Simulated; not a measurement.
**A single-molecule junction: para-terphenylene with thiolate ends, between Au (111) faces with adatoms**

Aim: how well does this molecule conduct, and through which levels?

The experiment to be reproduced. For 4,4''-tribenzenedithiol between gold the thermopower was measured as +14.2 μV/K at room temperature (Reddy et al., Science (2007), as cited in arXiv:1509.02817).

Program: an electronic-structure code. Level of theory: DFT PBE, plane waves, PAW; relaxation of a junction, electrodes held but for their tips, in the first sound run; inputs show where later runs differ. Results are calculated unless marked as measured.

### 1. Starting point

The cell holds 79 atoms: 47 Au, 2 S, 18 C and 12 H. Cell: a = 8.825 Å, b = 8.825 Å, c = 30.328 Å, α = 90.0°, β = 90.0°, γ = 60.0°. Electrodes: Au (111) 3x3 face with an adatom; the apex atoms were set 16.254 Å apart; the free molecule is Sc1ccc(-c2ccc(-c3ccc(S)cc3)cc2)cc1. Regions: lower lead, 28 atoms (28 Au); bridge, 32 atoms (2 S, 18 C and 12 H); upper lead, 19 atoms (19 Au). The structure is stacked along c, and the current runs across the ab planes.

### 2. Relaxation of the scattering region

The bridge and the electrodes' tips relax, while 45 atoms stay at the lead's spacing, so that the ends still repeat as a lead.

input.yaml

```yaml
crystal:
  lattice:
    - [8.8246926292, 0.0, 0.0]
    - [4.4123463146, 7.6424079975, 0.0]
    - [0.0, 0.0, 30.3282782935]
  atoms:
    - { symbol: Au, position: [0.833333333, 0.833333333, 0.0] }
    - { symbol: Au, position: [0.833333333, 0.166666667, 0.0] }
    - { symbol: Au, position: [0.833333333, 0.5, 0.0] }
    - { symbol: Au, position: [0.166666667, 0.833333333, 0.0] }
    - { symbol: Au, position: [0.166666667, 0.166666667, 0.0] }
    - { symbol: Au, position: [0.166666667, 0.5, 0.0] }
    - { symbol: Au, position: [0.5, 0.833333333, 0.0] }
    - { symbol: Au, position: [0.5, 0.166666667, 0.0] }
    - { symbol: Au, position: [0.5, 0.5, 0.0] }
    - { symbol: Au, position: [0.944444444, 0.944444444, 0.079192663] }
    - { symbol: Au, position: [0.944444444, 0.277777778, 0.079192663] }
    - { symbol: Au, position: [0.944444444, 0.611111111, 0.079192663] }
    - { symbol: Au, position: [0.277777778, 0.944444444, 0.079192663] }
    - { symbol: Au, position: [0.277777778, 0.277777778, 0.079192663] }
    - { symbol: Au, position: [0.277777778, 0.611111111, 0.079192663] }
    - { symbol: Au, position: [0.611111111, 0.944444444, 0.079192663] }
    - { symbol: Au, position: [0.611111111, 0.277777778, 0.079192663] }
    - { symbol: Au, position: [0.611111111, 0.611111111, 0.079192663] }
    - { symbol: Au, position: [0.055555556, 0.055555556, 0.158385326] }
    - { symbol: Au, position: [0.055555556, 0.388888889, 0.158385326] }
    - { symbol: Au, position: [0.055555556, 0.722222222, 0.158385326] }
    - { symbol: Au, position: [0.388888889, 0.055555556, 0.158385326] }
    - { symbol: Au, position: [0.388888889, 0.388888889, 0.158385326] }
    - { symbol: Au, position: [0.388888889, 0.722222222, 0.158385326] }
    - { symbol: Au, position: [0.722222222, 0.055555556, 0.158385326] }
    - { symbol: Au, position: [0.722222222, 0.388888889, 0.158385326] }
    - { symbol: Au, position: [0.722222222, 0.722222222, 0.158385326] }
    - { symbol: Au, position: [0.5, 0.5, 0.232034502] }
    - { symbol: S, position: [0.352994262, 0.36835716, 0.262773073] }
    - { symbol: C, position: [0.388827179, 0.400284877, 0.318864441] }
    - { symbol: C, position: [0.546486598, 0.38677174, 0.332184566] }
    - { symbol: C, position: [0.573464135, 0.411199696, 0.376478533] }
    - { symbol: C, position: [0.443874102, 0.449233912, 0.408367693] }
    - { symbol: C, position: [0.286337849, 0.461587231, 0.394443183] }
    - { symbol: C, position: [0.259131841, 0.437013461, 0.350185995] }
    - { symbol: C, position: [0.472407985, 0.474989782, 0.454927869] }
    - { symbol: C, position: [0.619805913, 0.349060193, 0.477902834] }
    - { symbol: C, position: [0.646960579, 0.373615494, 0.522202425] }
    - { symbol: C, position: [0.527649178, 0.524941916, 0.545071758] }
    - { symbol: C, position: [0.38025093, 0.650871208, 0.522096791] }
    - { symbol: C, position: [0.353096212, 0.626316041, 0.477797179] }
    - { symbol: C, position: [0.556184765, 0.55069812, 0.591631841] }
    - { symbol: C, position: [0.713725557, 0.538334645, 0.605556323] }
    - { symbol: C, position: [0.74093375, 0.562907866, 0.649813398] }
    - { symbol: C, position: [0.611235913, 0.599646562, 0.681134943] }
    - { symbol: C, position: [0.45357184, 0.61317057, 0.667814854] }
    - { symbol: C, position: [0.426592398, 0.588742505, 0.623521015] }
    - { symbol: S, position: [0.647072322, 0.631572452, 0.737226192] }
    - { symbol: H, position: [0.650153439, 0.356916968, 0.308492844] }
    - { symbol: H, position: [0.697008698, 0.401478198, 0.385940742] }
    - { symbol: H, position: [0.183408728, 0.48887404, 0.418228339] }
    - { symbol: H, position: [0.135885062, 0.446653911, 0.340565104] }
    - { symbol: H, position: [0.71461645, 0.228796605, 0.461545874] }
    - { symbol: H, position: [0.762082396, 0.271720352, 0.538930332] }
    - { symbol: H, position: [0.285440527, 0.771134964, 0.538453651] }
    - { symbol: H, position: [0.237974553, 0.728211087, 0.461069216] }
    - { symbol: H, position: [0.816656909, 0.511040289, 0.581771237] }
    - { symbol: H, position: [0.86418433, 0.553258907, 0.659434163] }
    - { symbol: H, position: [0.349902758, 0.643033415, 0.691506489] }
    - { symbol: H, position: [0.303044346, 0.5984714, 0.614059006] }
    - { symbol: Au, position: [0.5, 0.5, 0.767965498] }
    - { symbol: Au, position: [0.277777778, 0.277777778, 0.841614674] }
    - { symbol: Au, position: [0.277777778, 0.611111111, 0.841614674] }
    - { symbol: Au, position: [0.277777778, 0.944444444, 0.841614674] }
    - { symbol: Au, position: [0.611111111, 0.277777778, 0.841614674] }
    - { symbol: Au, position: [0.611111111, 0.611111111, 0.841614674] }
    - { symbol: Au, position: [0.611111111, 0.944444444, 0.841614674] }
    - { symbol: Au, position: [0.944444444, 0.277777778, 0.841614674] }
    - { symbol: Au, position: [0.944444444, 0.611111111, 0.841614674] }
    - { symbol: Au, position: [0.944444444, 0.944444444, 0.841614674] }
    - { symbol: Au, position: [0.388888889, 0.388888889, 0.920807337] }
    - { symbol: Au, position: [0.388888889, 0.722222222, 0.920807337] }
    - { symbol: Au, position: [0.388888889, 0.055555556, 0.920807337] }
    - { symbol: Au, position: [0.722222222, 0.388888889, 0.920807337] }
    - { symbol: Au, position: [0.722222222, 0.722222222, 0.920807337] }
    - { symbol: Au, position: [0.722222222, 0.055555556, 0.920807337] }
    - { symbol: Au, position: [0.055555556, 0.388888889, 0.920807337] }
    - { symbol: Au, position: [0.055555556, 0.722222222, 0.920807337] }
    - { symbol: Au, position: [0.055555556, 0.055555556, 0.920807337] }
kpoints:
  mp_grid: { grid: [2, 2, 1] }
scf:
  occupations: { method: fermi_dirac, width: 0.1 }
hamiltonian:
  xc: pbe
relax:
  constraints:
    - { sites: [0, 1, 2, 3, 4, 5, 6, 7, 8, 9, 10, 11, 12, 13, 14, 15, 16, 17, 18, 19, 20, 21, 22, 23, 24, 25, 26, 61, 62, 63, 64, 65, 66, 67, 68, 69, 70, 71, 72, 73, 74, 75, 76, 77, 78] }
  f_tol: 0.05
  max_steps: 35
```

On the command line:

```bash
$ dft run input.yaml --threads 16 --pin off --max-ram 32768MiB --backend cpu --events-out ev --progress --plain --runs-dir out
```

Numbers of over 12 decimals in the logs are rounded to 6 here.

The program printed:

```text
Engine: dft, aarch64-unknown-linux-gnu
Pseudopotentials: kind: paw
Pseudopotential: Au, paw, valence charge 19, recommended cutoff 420 eV (normal), Au.paw
Pseudopotential: S, paw, valence charge 6, recommended cutoff 420 eV (normal), S.paw
Pseudopotential: C, paw, valence charge 4, recommended cutoff 420 eV (normal), C.paw
Pseudopotential: H, paw, valence charge 1, recommended cutoff 420 eV (normal), H.paw
Functional definition: PBE
  parameter kappa = 0.804
  parameter beta = 0.066725
  exchange = pbe_x(kappa = kappa, mu = beta*pi^2/3)
  correlation = pbe_c(beta = beta)
Crystal: 79 atoms, lattice volume = 2045.397 Å³
Basis set: ecut = 420 eV, 39947 PW (Γ), exchange–correlation on 120×120×432 points (8 copies of the dense FFT grid, shifted against one another)
Bands: 594, of which v1, the nominal top of the filled ones, is band 495 counted from 1 (494 counted from 0)
Symmetry: 1 space group operations
Space group: P1 (ITA 1), of the structure as read, at distance tolerance 1.3e-4 Å
k-points: 4
Non-local potential: Au, projectors of the file, l = 0: 3, l = 1: 2, l = 2: 2, l = 3: 1
Non-local potential: S, projectors of the file, l = 0: 2, l = 1: 2, l = 2: 2
Non-local potential: C, projectors of the file, l = 0: 2, l = 1: 2, l = 2: 1
Non-local potential: H, projectors of the file, l = 0: 2, l = 1: 1
PAW form: soft (Blöchl's): semilocal exchange-correlation on the pseudo side does not see the compensation charge
PAW one-centre angular grid: Au, 590 points (default); XC on 64 Gauss nodes
PAW one-centre angular grid: S, 110 points (default); XC on 64 Gauss nodes
PAW one-centre angular grid: C, 110 points (default); XC on 64 Gauss nodes
PAW one-centre angular grid: H, 110 points (default); XC on 64 Gauss nodes
Initial density: superposition of atomic densities (neutral atoms: chi_scale 0, normalization atom), corrected by the library's trained network
Initial wavefunctions: pseudopotential atomic-orbital guess
Functional: x = pbe(κ = 0.804, μ = 0.219515), c = pbe(β = 0.066725)
SCF iter   1: F=—  HF=-624520.660238 eV  |F-HF|=—  |Δ(HF+E_count)|=         —  Δρ=4.17e-3  dr2=6.43e0  ethr=1.77e-3  ⟨swp⟩=6.0  Hψ=8605  notcnv=0  defer=200
preconditioner: auto → LDOS  [metal: Δε(μ)=0.013 eV  Ē_g=8.868 eV  σ=0.100 eV  W_gap=0.03  n_scr=496 (ndim 8)  ℏωp=20.3 eV  f_vac=0.431  D(μ)=34.52/eV (n_scr^D=190)  β→1.0]
SCF iter   2: F=—  HF=-624520.428040 eV  |F-HF|=—  |Δ(HF+E_count)|=   2.32e-1  Δρ=3.16e-3  dr2=7.08e-1  ethr=6.50e-4  ⟨swp⟩=2.2  Hψ=3065  notcnv=0  defer=248
SCF iter   3: F=—  HF=-624520.335802 eV  |F-HF|=—  |Δ(HF+E_count)|=   9.22e-2  Δρ=1.05e-3  dr2=1.83e-1  ethr=7.16e-5  ⟨swp⟩=2.0  Hψ=4050  notcnv=0  defer=252
SCF iter   4: F=—  HF=-624520.323291 eV  |F-HF|=—  |Δ(HF+E_count)|=   1.25e-2  Δρ=3.44e-4  dr2=2.23e-2  ethr=1.85e-5  ⟨swp⟩=2.0  Hψ=3279  notcnv=0  defer=252
SCF iter   5: F=—  HF=-624520.325202 eV  |F-HF|=—  |Δ(HF+E_count)|=   1.91e-3  Δρ=1.77e-4  dr2=2.32e-3  ethr=2.25e-6  ⟨swp⟩=2.0  Hψ=3500  notcnv=0  defer=252
SCF iter   6: F=—  HF=-624520.324890 eV  |F-HF|=—  |Δ(HF+E_count)|=   3.12e-4  Δρ=7.21e-5  dr2=3.37e-4  ethr=2.34e-7  ⟨swp⟩=2.0  Hψ=3379  notcnv=0  defer=252
SCF iter   7: F=—  HF=-624520.324835 eV  |F-HF|=—  |Δ(HF+E_count)|=   5.47e-5  Δρ=2.58e-5  dr2=8.97e-5  ethr=3.41e-8  ⟨swp⟩=2.0  Hψ=3330  notcnv=0  defer=252
SCF iter   8: F=-624520.324824 eV  HF=-624520.324829 eV  |F-HF|=4.78e-6  |Δ(HF+E_count)|=   6.54e-6  Δρ=1.02e-5  dr2=6.17e-6  ethr=6.32e-9  ⟨swp⟩=3.0  Hψ=5608  notcnv=0
SCF 1 converged in 8 iterations: F = -624520.324824 eV  dr2 = 6.17e-6
  greatest PAW one-centre occupation: 1.000 electrons in one spin orbital (limit 2), on the Au atom at site 23 (counted from 0), in its partial waves of l = 0
relax step   1: F+E_penalty+E_count = -624520.32482396 eV  Δ(F+E_penalty+E_count) = +0.000e0 eV  max|allowed force component| = 9.556e-1 eV/Å  Δτ_max = 0.0000 Å  (8 SCF iters, dr2 threshold 6.25e-5 eV, accepted)
[... from here on, the SCF cycles and remarks between the steps are left out ...]
relax step   2: F+E_penalty+E_count = -624520.50293527 eV  Δ(F+E_penalty+E_count) = -1.781e-1 eV  max|allowed force component| = 7.917e-1 eV/Å  Δτ_max = 0.1971 Å  (6 SCF iters, dr2 threshold 5.71e-5 eV, accepted)
relax step   3: F+E_penalty+E_count = -624520.62341733 eV  Δ(F+E_penalty+E_count) = -1.205e-1 eV  max|allowed force component| = 3.670e-1 eV/Å  Δτ_max = 0.1121 Å  (6 SCF iters, dr2 threshold 3.92e-5 eV, accepted)
relax step   4: F+E_penalty+E_count = -624520.66075952 eV  Δ(F+E_penalty+E_count) = -3.734e-2 eV  max|allowed force component| = 1.958e-1 eV/Å  Δτ_max = 0.0980 Å  (6 SCF iters, dr2 threshold 2.89e-5 eV, accepted)
relax step   5: F+E_penalty+E_count = -624520.70041420 eV  Δ(F+E_penalty+E_count) = -3.965e-2 eV  max|allowed force component| = 1.198e-1 eV/Å  Δτ_max = 0.1950 Å  (7 SCF iters, dr2 threshold 8.24e-6 eV, accepted)
relax step   6: F+E_penalty+E_count = -624520.71169177 eV  Δ(F+E_penalty+E_count) = -1.128e-2 eV  max|allowed force component| = 1.175e-1 eV/Å  Δτ_max = 0.1266 Å  (7 SCF iters, dr2 threshold 4.09e-6 eV, accepted)
[...]
Σ components = -624520.718265   (vs F -624520.718265, Δ=0.00e0)
--- Forces (eV/Å), atoms counted from 1 ---
  atom   1  Au    -0.01435023    -0.00492967    -0.02143918
  atom   2  Au    -0.00375327     0.00228526     0.00258964
  atom   3  Au     0.01951376     0.00040821     0.00757527
  atom   4  Au     0.00375008    -0.00228133    -0.00258749
  atom   5  Au     0.01434597     0.00494089     0.02144232
  atom   6  Au    -0.01951902    -0.00041244    -0.00757265
  atom   7  Au     0.01195677     0.02496384     0.00619189
  atom   8  Au    -0.01194780    -0.02496458    -0.00619417
  atom   9  Au     0.00000622    -0.00000452    -0.00000125
  atom  10  Au     0.00185583    -0.00336361    -0.23594703
  atom  11  Au    -0.07150285     0.02333753    -0.17805566
  atom  12  Au    -0.00843566     0.02024812    -0.21879733
  atom  13  Au    -0.01316273    -0.07501845    -0.16289475
  atom  14  Au     0.07763434     0.04407576    -0.13250479
  atom  15  Au     0.01596864     0.00212208    -0.29032466
  atom  16  Au     0.00618981    -0.01795283    -0.20770955
  atom  17  Au     0.00977434     0.01840404    -0.28721024
  atom  18  Au    -0.01473644    -0.00894102    -0.34809625
  atom  19  Au    -0.00954361    -0.00153883     0.06396597
  atom  20  Au    -0.01905324    -0.00570857     0.09575015
  atom  21  Au    -0.11821008     0.08343554     0.09581759
  atom  22  Au    -0.00586219    -0.00382393     0.09932299
  atom  23  Au    -0.62963457    -0.37871595    -0.61237048
  atom  24  Au     0.17506140     0.37046076     0.19552736
[...]
atom  72  Au    -0.00978518    -0.01840216     0.28722675
  atom  73  Au    -0.00618721     0.01796123     0.20770863
  atom  74  Au    -0.01596318    -0.00211391     0.29030885
  atom  75  Au    -0.07762328    -0.04408621     0.13251204
  atom  76  Au     0.01315999     0.07501684     0.16289218
  atom  77  Au     0.00843517    -0.02024315     0.21879161
  atom  78  Au     0.07150318    -0.02334445     0.17805947
  atom  79  Au    -0.00185679     0.00336276     0.23594742
  max |Σ_I F_I| component: 1.90e-6 eV/Å
--- Relaxed structure (9 steps of the walk, 9 accepted, 0 SCFs on fresh bases) ---
  F+E_penalty+E_count = -624520.71826508 eV   max|allowed force component| = 3.477e-2 eV/Å
  atoms:
    - { symbol: Au, position: [0.833333333, 0.833333, 0.0] }
    - { symbol: Au, position: [0.833333, 0.166667, 0.0] }
    - { symbol: Au, position: [0.833333, 0.500000, 0.0] }
    - { symbol: Au, position: [0.166667, 0.833333, 0.0] }
    - { symbol: Au, position: [0.166667, 0.166667, 0.0] }
    - { symbol: Au, position: [0.166667, 0.500000, 0.0] }
    - { symbol: Au, position: [0.500000, 0.833333, 0.0] }
    - { symbol: Au, position: [0.500000, 0.166667, 0.0] }
    - { symbol: Au, position: [0.500000, 0.500000, 0.0] }
    - { symbol: Au, position: [0.944444444, 0.944444, 0.079192663] }
    - { symbol: Au, position: [0.944444, 0.277777778, 0.079192663] }
    - { symbol: Au, position: [0.944444, 0.611111111, 0.079192663] }
    - { symbol: Au, position: [0.277778, 0.944444, 0.079192663] }
    - { symbol: Au, position: [0.277778, 0.277777778, 0.079192663] }
    - { symbol: Au, position: [0.277778, 0.611111111, 0.079192663] }
    - { symbol: Au, position: [0.611111, 0.944444, 0.079192663] }
    - { symbol: Au, position: [0.611111, 0.277777778, 0.079192663] }
    - { symbol: Au, position: [0.611111111, 0.611111111, 0.079192663] }
    - { symbol: Au, position: [0.055555556, 0.055556, 0.158385326] }
    - { symbol: Au, position: [0.055556, 0.388889, 0.158385326] }
    - { symbol: Au, position: [0.055556, 0.722222222, 0.158385326] }
    - { symbol: Au, position: [0.388889, 0.055556, 0.158385326] }
    - { symbol: Au, position: [0.388889, 0.388889, 0.158385326] }
    - { symbol: Au, position: [0.388889, 0.722222222, 0.158385326] }
[...]
- { symbol: S, position: [0.341875, 0.378041, 0.266128] }
    - { symbol: C, position: [0.385680, 0.388779, 0.321785] }
    - { symbol: C, position: [0.554319, 0.343462, 0.336535] }
    - { symbol: C, position: [0.582206, 0.363337, 0.380454] }
    - { symbol: C, position: [0.443941, 0.427089, 0.411073] }
    - { symbol: C, position: [0.277875, 0.463323, 0.396411] }
    - { symbol: C, position: [0.248403, 0.444736, 0.352414] }
    - { symbol: C, position: [0.471898, 0.461773, 0.456569] }
    - { symbol: C, position: [0.634880, 0.360822, 0.477282] }
    - { symbol: C, position: [0.662507, 0.398313, 0.519827] }
    - { symbol: C, position: [0.528179, 0.538152, 0.543428] }
    - { symbol: C, position: [0.365196, 0.639103, 0.522715] }
    - { symbol: C, position: [0.337569, 0.601612, 0.480169] }
    - { symbol: C, position: [0.556136, 0.572834, 0.588924] }
    - { symbol: C, position: [0.722203, 0.536594, 0.603586] }
    - { symbol: C, position: [0.751677, 0.555174, 0.647584] }
    - { symbol: C, position: [0.614400, 0.611129, 0.678213] }
    - { symbol: C, position: [0.445759, 0.656457, 0.663463] }
    - { symbol: C, position: [0.417870, 0.636587, 0.619543] }
    - { symbol: S, position: [0.658209, 0.621857, 0.733869] }
    - { symbol: H, position: [0.661110, 0.296680, 0.312778] }
    - { symbol: H, position: [0.711450, 0.335869, 0.391143] }
    - { symbol: H, position: [0.170699, 0.507116, 0.419956] }
    - { symbol: H, position: [0.118720, 0.476340, 0.341013] }
    - { symbol: H, position: [0.739125, 0.248748, 0.460065] }
    - { symbol: H, position: [0.787869, 0.314924, 0.535818] }
    - { symbol: H, position: [0.260951, 0.751177, 0.539932] }
    - { symbol: H, position: [0.212207, 0.685001, 0.464179] }
    - { symbol: H, position: [0.829380, 0.492799, 0.580041] }
    - { symbol: H, position: [0.881361, 0.523565, 0.658985] }
    - { symbol: H, position: [0.338967, 0.703241, 0.687219] }
    - { symbol: H, position: [0.288625, 0.664061, 0.608854] }
[...]
- { symbol: Au, position: [0.388889, 0.722222222, 0.920807337] }
    - { symbol: Au, position: [0.388889, 0.055556, 0.920807337] }
    - { symbol: Au, position: [0.722222, 0.388889, 0.920807337] }
    - { symbol: Au, position: [0.722222, 0.722222222, 0.920807337] }
    - { symbol: Au, position: [0.722222222, 0.055556, 0.920807337] }
    - { symbol: Au, position: [0.055556, 0.388889, 0.920807337] }
    - { symbol: Au, position: [0.055556, 0.722222222, 0.920807337] }
    - { symbol: Au, position: [0.055555556, 0.055556, 0.920807337] }
[key lines of the parts left out:]
SCF converged after 7 iterations
Free energy (F): -624520.718265 eV
Fermi energy:    6.285167 eV
```

Elapsed: 7.8 min, on 16 threads of Arm Neoverse N1, shared host; peak memory 17 GiB.

This run has no spin polarisation although its electron count is odd.

The steps of the relaxation:

| step | energy less that of the first step (eV) | largest force component (eV/Å) |
| --- | --- | --- |
| 1 | 0.0000 | 0.9556 |
| 2 | -0.1781 | 0.7917 |
| 3 | -0.2986 | 0.3670 |
| 4 | -0.3359 | 0.1958 |
| 5 | -0.3756 | 0.1198 |
| 6 | -0.3869 | 0.1175 |
| 7 | -0.3917 | 0.0490 |
| 8 | -0.3917 | 0.0502 |
| 9 | -0.3934 | 0.0348 |

The atoms that moved most (Å):

| atom | dx | dy | dz | length |
| --- | --- | --- | --- | --- |
| H50 | -0.162 | -0.501 | 0.158 | 0.550 |
| H60 | 0.162 | 0.501 | -0.158 | 0.550 |
| H54 | 0.418 | 0.330 | -0.094 | 0.541 |
| H56 | -0.418 | -0.330 | 0.094 | 0.541 |
| H49 | -0.169 | -0.460 | 0.130 | 0.507 |
| H59 | 0.169 | 0.460 | -0.130 | 0.507 |
| C32 | -0.134 | -0.366 | 0.121 | 0.408 |
| C47 | 0.134 | 0.366 | -0.121 | 0.408 |

Numbers from this step:

| Item | Value |
| --- | --- |
| energy at zero smearing | -624520.2173 eV |

The largest force component on a free atom ends at 0.035 eV/Å, under the limit of 0.05. The apex atoms end 16.45 Å apart, and their nearest bridge atoms lie at 2.33 Å (Au–S) and 2.33 Å (Au–S).

(Part 1 of 3 ends here.)

[Logs are printed without paths, hosts, clocks, repeated set-up lines and the standing remarks that a program may print on its own settings, such as how far it seeks lower states.]

[Hosts, paths, dates, database ids (printed as entryN), source tags and the programs' standing remarks are cut or masked in the printed files.]
